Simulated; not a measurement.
# Charge state 0 of V_F (site 2) in YF3 (Pnma)

Aim: the structure, spin and electronic states of V_F (site 2) in YF3 (Pnma) with charge 0. The model is a cell of 32 host atoms with 1 F taken out.

Method: plane-wave PAW DFT, PBEsol; relaxation and single points of a defect supercell.

### Step 1. Set-up

The cell holds 31 atoms: 8 Y and 23 F. Its edges and angles: a = 8.116 Å, b = 7.692 Å, c = 9.320 Å, α = 56.0°, β = 51.8°, γ = 72.2°. It derives from YF3 (space group Pnma). Nearest the centre at fractional (0.362, 0.260, 0.575): Y5 at 2.28 Å, Y2 at 2.28 Å, Y3 at 2.30 Å, F24 at 2.50 Å, F30 at 2.56 Å, F18 at 2.57 Å, F13 at 2.58 Å, F14 at 2.58 Å.

Coordinates:

```xyz
31
Lattice="0.0000 6.8393 4.3693 6.3308 0.0000 4.3693 6.3308 6.8393 0.0000" Properties=species:S:1:pos:R:3 pbc="T T T"
Y    10.3250    5.1295    4.1013
Y     3.9942    5.1295    4.1013
Y     5.5020    8.5492    1.9167
Y     5.5020    8.5492    6.2860
Y     7.1596    5.1295    2.4525
Y     7.1596    5.1295    6.8218
Y     8.6674    8.5492    4.6372
Y     2.3366    8.5492    4.6372
F     1.0449    2.9878    1.6515
F     7.3758    9.8272    6.0207
F     8.4513    3.8515    3.8361
F     2.1205    3.8515    3.8361
F    10.5412    7.2712    4.9024
F     4.2103    7.2712    4.9024
F     5.2859    6.4075    7.0871
F     3.3117    1.7098    2.5755
F     9.6425    8.5492    6.9447
F     6.1846    5.1295    4.7601
F     6.1846   11.9688    4.7601
F     6.4771    1.7098    3.9784
F     6.4771    8.5492    3.9784
F     3.0191    5.1295    1.7938
F     9.3500   11.9688    6.1631
F     7.3758    7.2712    1.6515
F     7.3758    7.2712    6.0207
F     8.4513    6.4075    3.8361
F     2.1205    6.4075    3.8361
F    10.5412    9.8272    4.9024
F     4.2103    9.8272    4.9024
F     5.2859    3.8515    2.7178
F    11.6167   10.6908    7.0871
```

Known beforehand: the electronic dielectric constant, (2.82, 2.74, 2.68), and the static one, (10.04, 9.92, 15.72), from a response run on this crystal (DFPT, PBEsol) at that run's own cell.

The cell's shortest repeat is 7.7 Å.

The total moment is held at 1 μB.

### Step 2. Relaxing the atoms, PBEsol

The atoms start from small random displacements. Forces are taken at one point at (¼, ¼, ¼). The electron count is odd, so at least one spin is unpaired; this run locks the moment at 1 μB.

Contents of q0_M1.relax/input.yaml:

```yaml
crystal:
  lattice:
    - [0.0, 6.83932998, 4.36925667]
    - [6.33081894, 0.0, 4.36925667]
    - [6.33081894, 6.83932998, 0.0]
  atoms:
    - { symbol: "Y", position: [0.0288841, 0.90979782, 0.7211159] }
    - { symbol: "Y", position: [0.5288841, 0.40979782, 0.2211159] }
    - { symbol: "Y", position: [0.40979782, 0.0288841, 0.84020218] }
    - { symbol: "Y", position: [0.90979782, 0.5288841, 0.34020218] }
    - { symbol: "Y", position: [0.09020218, 0.4711159, 0.65979782] }
    - { symbol: "Y", position: [0.59020218, 0.9711159, 0.15979782] }
    - { symbol: "Y", position: [0.4711159, 0.59020218, 0.7788841] }
    - { symbol: "Y", position: [0.9711159, 0.09020218, 0.2788841] }
    - { symbol: F, position: [0.32488791, 0.05308451, 0.11197118] }
    - { symbol: F, position: [0.82488791, 0.55308451, 0.61197118] }
    - { symbol: F, position: [0.05308451, 0.82488791, 0.51005639] }
    - { symbol: F, position: [0.55308451, 0.32488791, 0.01005639] }
    - { symbol: F, position: [0.26005639, 0.86197118, 0.80308451] }
    - { symbol: F, position: [0.76005639, 0.36197118, 0.30308451] }
    - { symbol: F, position: [0.36197118, 0.26005639, 0.57488791] }
    - { symbol: F, position: [0.86197118, 0.76005639, 0.07488791] }
    - { symbol: F, position: [0.15817318, 0.43127629, 0.09182682] }
    - { symbol: F, position: [0.65817318, 0.93127629, 0.59182682] }
    - { symbol: F, position: [0.43127629, 0.65817318, 0.31872371] }
    - { symbol: F, position: [0.93127629, 0.15817318, 0.81872371] }
    - { symbol: F, position: [0.06872371, 0.84182682, 0.18127629] }
    - { symbol: F, position: [0.56872371, 0.34182682, 0.68127629] }
    - { symbol: F, position: [0.34182682, 0.06872371, 0.40817318] }
    - { symbol: F, position: [0.84182682, 0.56872371, 0.90817318] }
    - { symbol: F, position: [0.13802882, 0.23994361, 0.92511209] }
    - { symbol: F, position: [0.63802882, 0.73994361, 0.42511209] }
    - { symbol: F, position: [0.23994361, 0.63802882, 0.69691549] }
    - { symbol: F, position: [0.73994361, 0.13802882, 0.19691549] }
    - { symbol: F, position: [0.44691549, 0.67511209, 0.98994361] }
    - { symbol: F, position: [0.94691549, 0.17511209, 0.48994361] }
    - { symbol: F, position: [0.17511209, 0.44691549, 0.38802882] }
    - { symbol: F, position: [0.67511209, 0.94691549, 0.88802882] }
  supercell: [1, 1, 1]
  defects: [{ vacancy: 14 }]
basis:
  ecutwfc: 420
  xc_grid: 2
hamiltonian:
  xc: pbesol
  pseudopotentials: { kind: paw, paw: { folder: soft_1 }, xc_functional: pbe }
kpoints:
  mp_grid: { grid: [1, 1, 1], shift: [0.25, 0.25, 0.25] }
magnetization:
  spin_polarized: true
  initial_magnetization: 1
  spin_locking: { lock_magnetization: hard }
scf:
  occupations: { method: fixed }
  max_iter: 60
output:
  forces: true
  charged_corrections: { epsilon: [2.82, 2.74, 2.68], static_epsilon: [10.04, 9.92, 15.72] }
relax:
  f_tol: 0.03
  max_steps: 80
  random_displacement: { seed: 9426 }
checkpoint:
  write: "../q0_M1.relax.run"
  compress: false
  write_wavefunctions: true
  write_every: 100000
```

The run is started by

```console
> dft run input.yaml --threads 4 --pin off --max-ram 15073MiB --backend cpu --events-out ev --progress --plain --runs-dir out
```

Numbers of over 12 decimals in the logs are rounded to 6 here.

Output:

```text
[... repeated set-up lines and file paths are left out, and long positions are rounded to six places ...]
Engine: dft, aarch64-unknown-linux-gnu
Pseudopotentials: kind: paw
Pseudopotential: Y, paw, valence charge 11, recommended cutoff 420 eV (normal), soft_1/Y.paw
Pseudopotential: F, paw, valence charge 7, recommended cutoff 420 eV (normal), soft_1/F.paw
Functional definition: PBEsol
  exchange = pbesol_x
  correlation = pbesol_c
Crystal: 31 atoms, lattice volume = 378.365 Å³
Basis set: ecut = 420 eV, 7413 PW (Γ), exchange–correlation on 120×108×128 points (8 copies of the dense FFT grid, shifted against one another)
Bands: 156, of which v1, the nominal top of the filled ones, is band 125 counted from 1 (124 counted from 0)
Symmetry: 1 space group operations
k-points: 1
Non-local potential: Y, projectors of the file, l = 0: 3, l = 1: 2, l = 2: 2, l = 3: 1
Non-local potential: F, projectors of the file, l = 0: 2, l = 1: 2, l = 2: 1
PAW form: soft (Blöchl's): semilocal exchange-correlation on the pseudo side does not see the compensation charge
PAW frozen core: Y, regenerated for the run's functional, and the local potential with it (the file was generated under x = pbe(κ = 0.804, μ = 0.219515), c = pbe(β = 0.066725))
PAW frozen core: F, regenerated for the run's functional, and the local potential with it (the file was generated under x = pbe(κ = 0.804, μ = 0.219515), c = pbe(β = 0.066725))
PAW one-centre angular grid: Y, 590 points (default); XC on 64 Gauss nodes
PAW one-centre angular grid: F, 110 points (default); XC on 64 Gauss nodes
Initial density: superposition of atomic densities (chi_scale 0.1, normalization cell, long waves kept (reshape's long-wave potential 0.13 eV rms))
Starting moments: Σ|m| = 1 μB on 31 of 31 sites
Initial wavefunctions: pseudopotential atomic-orbital guess
Functional: x = pbesol(κ = 0.804, μ = 0.123457), c = pbesol(β = 0.046)
SCF iter   1: F=—  HF=-48845.227752 eV  |F-HF|=—  |Δ(HF+E_count)|=         —  Δρ=5.85e-2 (↑5.85e-2 ↓5.51e-2)  dr2=4.57e1  dr2_m=8.34e-2  M=1.000 μB ∫|m|=1.049 μB  β_m=0.30  ethr=3.10e-3  ⟨swp⟩=5.0  Hψ=915  notcnv=0  defer=56
preconditioner: auto → Resta (q_TF=auto, 2.545 Å⁻¹)  ε∞=4.3  [insulator: Δε(μ)=1.850 eV  Ē_g=15.960 eV  n_scr=102 (ndim 8)  ℏωp=29.1 eV  f_vac=0.000  ε∞_Penn≈4.3]
spin=Collinear: Resta preconditioning applied to the charge; magnetization (m = ρ↑ − ρ↓) channel mixes plain (no charge-response kernel on spin).
SCF iter   2: F=—  HF=-48835.554515 eV  |F-HF|=—  |Δ(HF+E_count)|=    9.67e0  Δρ=2.28e-2 (↑2.28e-2 ↓2.11e-2)  dr2=1.01e1  dr2_m=5.05e-2  M=1.000 μB ∫|m|=1.041 μB  β_m=0.39  ethr=3.10e-3  ⟨swp⟩=3.0  Hψ=528  notcnv=0  defer=57
SCF iter   3: F=—  HF=-48833.253904 eV  |F-HF|=—  |Δ(HF+E_count)|=    2.30e0  Δρ=9.83e-3 (↑9.53e-3 ↓9.83e-3)  dr2=2.33e0  dr2_m=1.42e-2  M=1.000 μB ∫|m|=1.045 μB  β_m=0.63  ethr=3.10e-3  ⟨swp⟩=4.0  Hψ=503  notcnv=0  defer=57
SCF iter   4: F=—  HF=-48832.658451 eV  |F-HF|=—  |Δ(HF+E_count)|=   5.95e-1  Δρ=3.17e-3 (↑2.80e-3 ↓3.17e-3)  dr2=1.10e-1  dr2_m=4.77e-4  M=1.000 μB ∫|m|=1.025 μB  β_m=0.78  ethr=9.35e-4  ⟨swp⟩=4.0  Hψ=570  notcnv=0  defer=59
SCF iter   5: F=—  HF=-48832.685216 eV  |F-HF|=—  |Δ(HF+E_count)|=   2.68e-2  Δρ=2.04e-3 (↑2.04e-3 ↓2.01e-3)  dr2=3.99e-2  dr2_m=2.17e-5  M=1.000 μB ∫|m|=1.021 μB  β_m=0.69  ethr=4.43e-5  ⟨swp⟩=3.5  Hψ=510  notcnv=0  defer=59
SCF iter   6: F=—  HF=-48832.682747 eV  |F-HF|=—  |Δ(HF+E_count)|=   2.47e-3  Δρ=4.37e-4 (↑3.86e-4 ↓4.37e-4)  dr2=2.40e-3  dr2_m=1.39e-5  M=1.000 μB ∫|m|=1.020 μB  β_m=0.84  ethr=1.60e-5  ⟨swp⟩=2.5  Hψ=457  notcnv=0  defer=59
SCF iter   7: F=—  HF=-48832.682909 eV  |F-HF|=—  |Δ(HF+E_count)|=   1.62e-4  Δρ=9.47e-5 (↑9.32e-5 ↓9.47e-5)  dr2=1.07e-4  dr2_m=1.48e-6  M=1.000 μB ∫|m|=1.021 μB  β_m=0.92  ethr=9.63e-7  ⟨swp⟩=3.0  Hψ=519  notcnv=0  defer=59
SCF iter   8: F=—  HF=-48832.683067 eV  |F-HF|=—  |Δ(HF+E_count)|=   1.57e-4  Δρ=5.61e-5 (↑5.60e-5 ↓5.61e-5)  dr2=2.77e-5  dr2_m=3.25e-8  M=1.000 μB ∫|m|=1.021 μB  β_m=0.83  ethr=4.32e-8  ⟨swp⟩=2.5  Hψ=494  notcnv=0  defer=59
SCF iter   9: F=-48832.683065 eV  HF=-48832.683066 eV  |F-HF|=6.96e-7  |Δ(HF+E_count)|=   6.15e-7  Δρ=2.15e-5 (↑2.10e-5 ↓2.15e-5)  dr2=4.64e-6  dr2_m=1.51e-8  M=1.000 μB ∫|m|=1.021 μB  ethr=9.04e-9  ⟨swp⟩=3.0  Hψ=802  notcnv=0
SCF 1 converged in 9 iterations: F = -48832.683065 eV  dr2 = 4.64e-6
  greatest PAW one-centre occupation: 0.993 electrons in one spin orbital (limit 2), on the Y atom at site 6 (counted from 0), in its partial waves of l = 0
relax step   1: F+E_penalty+E_count = -48832.68306549 eV  Δ(F+E_penalty+E_count) = +0.000e0 eV  max|allowed force component| = 7.892e-1 eV/Å  Δτ_max = 0.0000 Å  (9 SCF iters, dr2 threshold 2.25e-5 eV, accepted)
[... the SCF cycles and remarks between the steps are left out from here to the last step ...]
relax step   2: F+E_penalty+E_count = -48833.07929584 eV  Δ(F+E_penalty+E_count) = -3.962e-1 eV  max|allowed force component| = 8.924e-1 eV/Å  Δτ_max = 0.1466 Å  (6 SCF iters, dr2 threshold 3.89e-5 eV, accepted)
relax step   3: F+E_penalty+E_count = -48833.27591121 eV  Δ(F+E_penalty+E_count) = -1.966e-1 eV  max|allowed force component| = 1.085e-1 eV/Å  Δτ_max = 0.0902 Å  (5 SCF iters, dr2 threshold 4.98e-5 eV, accepted)
relax step   4: F+E_penalty+E_count = -48833.27861745 eV  Δ(F+E_penalty+E_count) = -2.706e-3 eV  max|allowed force component| = 4.354e-2 eV/Å  Δτ_max = 0.0154 Å  (7 SCF iters, accepted)
SCF iter   1: F=—  HF=-48833.278868 eV  |F-HF|=—  |Δ(HF+E_count)|=         —  Δρ=1.64e-4 (↑1.64e-4 ↓1.53e-4)  dr2=2.17e-4  dr2_m=2.82e-6  M=1.000 μB ∫|m|=1.021 μB  β_m=0.30  ethr=8.51e-7  ⟨swp⟩=4.0  Hψ=589  notcnv=0  defer=59
SCF iter   2: F=—  HF=-48833.278830 eV  |F-HF|=—  |Δ(HF+E_count)|=   3.76e-5  Δρ=1.11e-4 (↑1.11e-4 ↓1.04e-4)  dr2=9.77e-5  dr2_m=1.43e-6  M=1.000 μB ∫|m|=1.021 μB  β_m=0.60  ethr=8.72e-8  ⟨swp⟩=1.5  Hψ=335  notcnv=0  defer=52
SCF iter   3: F=—  HF=-48833.278884 eV  |F-HF|=—  |Δ(HF+E_count)|=   5.38e-5  Δρ=1.63e-5 (↑1.63e-5 ↓1.59e-5)  dr2=2.25e-6  dr2_m=2.14e-8  M=1.000 μB ∫|m|=1.021 μB  β_m=0.63  ethr=3.92e-8  ⟨swp⟩=2.0  Hψ=472  notcnv=0  defer=52
SCF iter   4: F=—  HF=-48833.278884 eV  |F-HF|=—  |Δ(HF+E_count)|=   1.01e-7  Δρ=6.28e-6 (↑6.28e-6 ↓5.98e-6)  dr2=4.08e-7  dr2_m=2.36e-9  M=1.000 μB ∫|m|=1.021 μB  β_m=0.69  ethr=9.03e-10  ⟨swp⟩=2.0  Hψ=493  notcnv=0  defer=52
iter 5 did not close the SCF: its close was put off for a magnetic moment that had not settled (scf_convergence_deferred on its scf_iter line)
SCF iter   5: F=-48833.278884 eV  HF=-48833.278884 eV  |F-HF|=5.82e-9  |Δ(HF+E_count)|=   5.46e-9  Δρ=1.41e-6 (↑1.28e-6 ↓1.41e-6)  dr2=2.19e-8  dr2_m=4.58e-10  M=1.000 μB ∫|m|=1.021 μB  β_m=0.85  ethr=4.02e-11  ⟨swp⟩=4.5  Hψ=875  notcnv=0
SCF iter   6: F=-48833.278884 eV  HF=-48833.278884 eV  |F-HF|=5.38e-10  |Δ(HF+E_count)|=   1.00e-8  Δρ=5.50e-7 (↑5.44e-7 ↓5.50e-7)  dr2=2.67e-9  dr2_m=3.60e-11  M=1.000 μB ∫|m|=1.021 μB  ethr=8.78e-12  ⟨swp⟩=1.0  Hψ=731  notcnv=0
SCF 5 converged in 6 iterations: F = -48833.278884 eV  dr2 = 2.67e-9
relax step   5: F+E_penalty+E_count = -48833.27888366 eV  Δ(F+E_penalty+E_count) = -2.662e-4 eV  max|allowed force component| = 3.203e-3 eV/Å  Δτ_max = 0.0046 Å  (6 SCF iters, accepted)
NSCF: frozen V_eff on 1 k-points
the band table was solved once a step of the walk had ended and its energy, with any forces and stress, was formed, with the checks that follow a solve (1449 applications of the Hamiltonian). They found nothing against the state; [...]
SCF converged after 6 iterations
Stability checked in part: among states of this total moment the steps that led to this state did not find it unstable. No probe was made; neither looks for a lower state of another moment (fixed_total_moment; see scf.lower_state_search)
Magnetization: 1.0000 μB (125.0000 up, 124.0000 down)
Absolute magnetization: 1.0224 μB (∫|ρ↑−ρ↓|, with the PAW one-centre terms)
Spin contamination: 0.0009 ħ² per cell (⟨S²⟩ above its minimum at these occupations)
Per-site moments (μB) at R_I (Å): [(0.00147716, 0.939951), (0.056151, 0.936134), (0.052269, 0.929158), [... 28 left out ...]
Free energy (F): -48833.278884 eV
Harris-Foulkes:  -48833.278884 eV  (|F-HF|=5.38e-10)
Internal energy: -48833.278884 eV  (E = F + TS)
E sigma→0 (E₀):  -48833.278884 eV
Fermi energy:    10.817747 (↑ 10.817747, ↓ 5.270581) eV
--- Per-component energies (eV) ---
  E_band       = -1306.060981
  E_kinetic    = 7079.277869
  E_local      = -16319.182646  (includes V_loc(G=0)·N_el)
  E_nonlocal   = 2226.609710
  E_hartree    = 5800.061903
  E_xc         = -3178.624550
  E_vxc        = -3912.209835  (∫ρ·V_xc dr)
  E_paw        = -26662.751515  (= ΣΔE_a)
  E_vpaw       = -1980.695261  (= ΣTr[D̂ρ^β])
  E_aug_tail   = 0.016331  (compensation charges beyond the density's cutoff)
  E_ewald      = -17780.852353
  E_core_change = 2.166368  (= ΣΔE_core)
  E_smearing   = -0.000000  (= −TS)
  E_closure    = -0.000000  (closes the sum)
  Σ components = -48833.278884   (vs F -48833.278884, Δ=0.00e0)
--- Forces (eV/Å), atoms counted from 1 ---
  atom   1  Y      0.00070889     0.00047693     0.00094251
  atom   2  Y      0.00213062     0.00238435    -0.00149007
  atom   3  Y     -0.00099379    -0.00210142     0.00013979
  atom   4  Y     -0.00153230     0.00019123    -0.00002733
  atom   5  Y     -0.00320296     0.00128389    -0.00029559
  atom   6  Y      0.00196921    -0.00070892     0.00023043
  atom   7  Y      0.00064377     0.00096938     0.00069004
  atom   8  Y      0.00166354    -0.00139568    -0.00025636
  atom   9  F     -0.00065747     0.00021434    -0.00006244
  atom  10  F      0.00075416     0.00081661     0.00025021
  atom  11  F     -0.00022912     0.00160809    -0.00071676
  atom  12  F     -0.00017030    -0.00037586    -0.00057694
  atom  13  F      0.00040072    -0.00047961    -0.00158163
  atom  14  F     -0.00076378     0.00071471     0.00104118
  atom  15  F     -0.00002919     0.00000679     0.00130704
  atom  16  F     -0.00019834     0.00120768     0.00016659
  atom  17  F     -0.00025956     0.00135568    -0.00007088
  atom  18  F     -0.00044974    -0.00219223     0.00175463
  atom  19  F      0.00169566    -0.00016257    -0.00070590
  atom  20  F     -0.00071778     0.00030027    -0.00052155
  atom  21  F      0.00125610     0.00080476     0.00171405
  atom  22  F     -0.00094949    -0.00138780    -0.00098187
  atom  23  F     -0.00113811    -0.00009602     0.00173850
  atom  24  F      0.00081481    -0.00101563    -0.00021460
  atom  25  F      0.00036351    -0.00056831    -0.00005822
  atom  26  F     -0.00159339    -0.00049417    -0.00017691
  atom  27  F     -0.00046742     0.00031146    -0.00065051
  atom  28  F      0.00063432    -0.00110765    -0.00059399
  atom  29  F     -0.00047936     0.00153223    -0.00072568
  atom  30  F      0.00229088    -0.00224891    -0.00027432
  atom  31  F     -0.00150412     0.00016123     0.00000291
  max |Σ_I F_I| component: 1.00e-5 eV/Å
--- Band table (eV) ---
  k-point 0 ↑: bands = ["-33.1993", "-33.1874", "-33.1777", "-33.1531", [... 148 left out ...] "15.1782", "15.2764", "15.3352", "15.3721"]
  k-point 0 ↓: bands = ["-33.1970", "-33.1853", "-33.1765", "-33.1518", [... 148 left out ...] "15.2145", "15.3190", "15.3676", "15.4170"]
--- Relaxed structure (5 steps of the walk, 5 accepted, 0 SCFs on fresh bases) ---
  F+E_penalty+E_count = -48833.27888366 eV   max|allowed force component| = 3.203e-3 eV/Å
  atoms:
    - { symbol: Y, position: [0.031335, 0.910702, 0.719028] }
    - { symbol: Y, position: [0.529636, 0.407463, 0.220936] }
    - { symbol: Y, position: [0.414175, 0.028718, 0.837366] }
    - { symbol: Y, position: [0.910255, 0.528092, 0.340023] }
    - { symbol: Y, position: [0.093157, 0.471711, 0.657261] }
    - { symbol: Y, position: [0.591907, 0.969902, 0.158630] }
    - { symbol: Y, position: [0.473120, 0.590592, 0.777218] }
    - { symbol: Y, position: [0.973374, 0.090032, 0.275995] }
    - { symbol: F, position: [0.326375, 0.053242, 0.110353] }
    - { symbol: F, position: [0.826529, 0.552612, 0.609783] }
    - { symbol: F, position: [0.057772, 0.826807, 0.506221] }
    - { symbol: F, position: [0.554893, 0.323260, 0.007854] }
    - { symbol: F, position: [0.264906, 0.869778, 0.796108] }
    - { symbol: F, position: [0.753231, 0.357825, 0.309269] }
    - { symbol: F, position: [0.863978, 0.759179, 0.073820] }
    - { symbol: F, position: [0.156352, 0.431088, 0.090240] }
    - { symbol: F, position: [0.661793, 0.929751, 0.589624] }
    - { symbol: F, position: [0.431565, 0.650694, 0.323951] }
    - { symbol: F, position: [0.934615, 0.158591, 0.815962] }
    - { symbol: F, position: [0.068959, 0.840648, 0.181423] }
    - { symbol: F, position: [0.570249, 0.342264, 0.678551] }
    - { symbol: F, position: [0.346289, 0.070349, 0.405792] }
    - { symbol: F, position: [0.844518, 0.569490, 0.907194] }
    - { symbol: F, position: [0.146288, 0.238734, 0.915084] }
    - { symbol: F, position: [0.639819, 0.740109, 0.423711] }
    - { symbol: F, position: [0.242038, 0.639192, 0.696465] }
    - { symbol: F, position: [0.744839, 0.137781, 0.192602] }
    - { symbol: F, position: [0.446719, 0.673693, 0.989675] }
    - { symbol: F, position: [0.947786, 0.175028, 0.487953] }
    - { symbol: F, position: [0.177868, 0.443248, 0.388856] }
    - { symbol: F, position: [0.677774, 0.946572, 0.887286] }
```

Wall time 24 s (4 threads of Arm Neoverse V1, shared host); peak memory 0.99 GiB.

The steps of the relaxation:

| step | energy less that of the first step (eV) | largest force component (eV/Å) |
| --- | --- | --- |
| 1 | 0.0000 | 0.7892 |
| 2 | -0.3962 | 0.8924 |
| 3 | -0.5928 | 0.1085 |
| 4 | -0.5956 | 0.0435 |
| 5 | -0.5958 | 0.0032 |

The atoms that moved most (Å, from the sites as typed, ahead of the random displacement, the mean shift of all atoms taken out):

```csv
atom,dx,dy,dz,length
F24,-0.058,-0.015,0.024,0.065
F14,0.026,-0.007,-0.055,0.061
F13,0.018,-0.017,0.048,0.054
F18,-0.001,0.035,-0.039,0.052
F16,0.002,-0.026,-0.016,0.031
F30,-0.005,0.022,-0.011,0.025
F22,0.008,0.011,0.019,0.024
F11,0.001,0.003,0.022,0.022
```

The relaxed structure:

```xyz
31
Lattice="0.0000 6.8393 4.3693 6.3308 0.0000 4.3693 6.3308 6.8393 0.0000" Properties=species:S:1:pos:R:3 pbc="T T T"
Y    10.3175    5.1320    4.1160
Y     3.9783    5.1334    4.0944
Y     5.4830    8.5597    1.9351
Y     5.4959    8.5511    6.2845
Y     7.1473    5.1324    2.4681
Y     7.1445    5.1332    6.8239
Y     8.6594    8.5515    4.6476
Y     2.3173    8.5448    4.6463
F     1.0357    2.9869    1.6586
F     7.3589    9.8234    6.0258
F     8.4392    3.8573    3.8650
F     2.0962    3.8488    3.8369
F    10.5464    7.2566    4.9577
F     4.2232    7.2668    4.8545
F     5.2736    6.4139    7.0920
F     3.3004    1.6865    2.5667
F     9.6189    8.5588    6.9539
F     6.1703    5.1672    4.7287
F     6.1697   11.9728    4.7765
F     6.4705    1.7124    3.9743
F     6.4626    8.5410    3.9870
F     3.0144    5.1437    1.8204
F     9.3486   11.9805    6.1782
F     7.3046    7.2591    1.6823
F     7.3679    7.2738    6.0293
F     8.4558    6.4187    3.8503
F     2.0916    6.4115    3.8564
F    10.5305    9.8240    4.8954
F     4.1972    9.8195    4.9059
F     5.2679    3.8760    2.7138
F    11.6098   10.7040    7.0972
```

The largest force component ends at 0.0032 eV/Å, within the tolerance of 0.03 eV/Å. The energy fell by 0.60 eV, counted from the randomly displaced start.

The atoms nearest to the centre after the run:

```
atom  distance (Å)
  Y5         2.270
  Y2         2.287
  Y3         2.299
 F24         2.423
 F18         2.523
 F13         2.530
 F30         2.532
 F14         2.536
```

(Part 1 of 2 ends here.)

[Logs are printed without paths, hosts, clocks, repeated set-up lines and the standing remarks that a program may print on its own settings, such as how far it seeks lower states.]

[Hosts, paths, dates, database ids (printed as entryN), source tags and the programs' standing remarks are cut or masked in the printed files.]

[A defect's name tells the site on which it was built; relaxed atoms can leave that site.]

[For some hosts the program warned that the k-mesh of the response run may be too coarse for force constants and the static dielectric constant; such warnings are not shown here.]
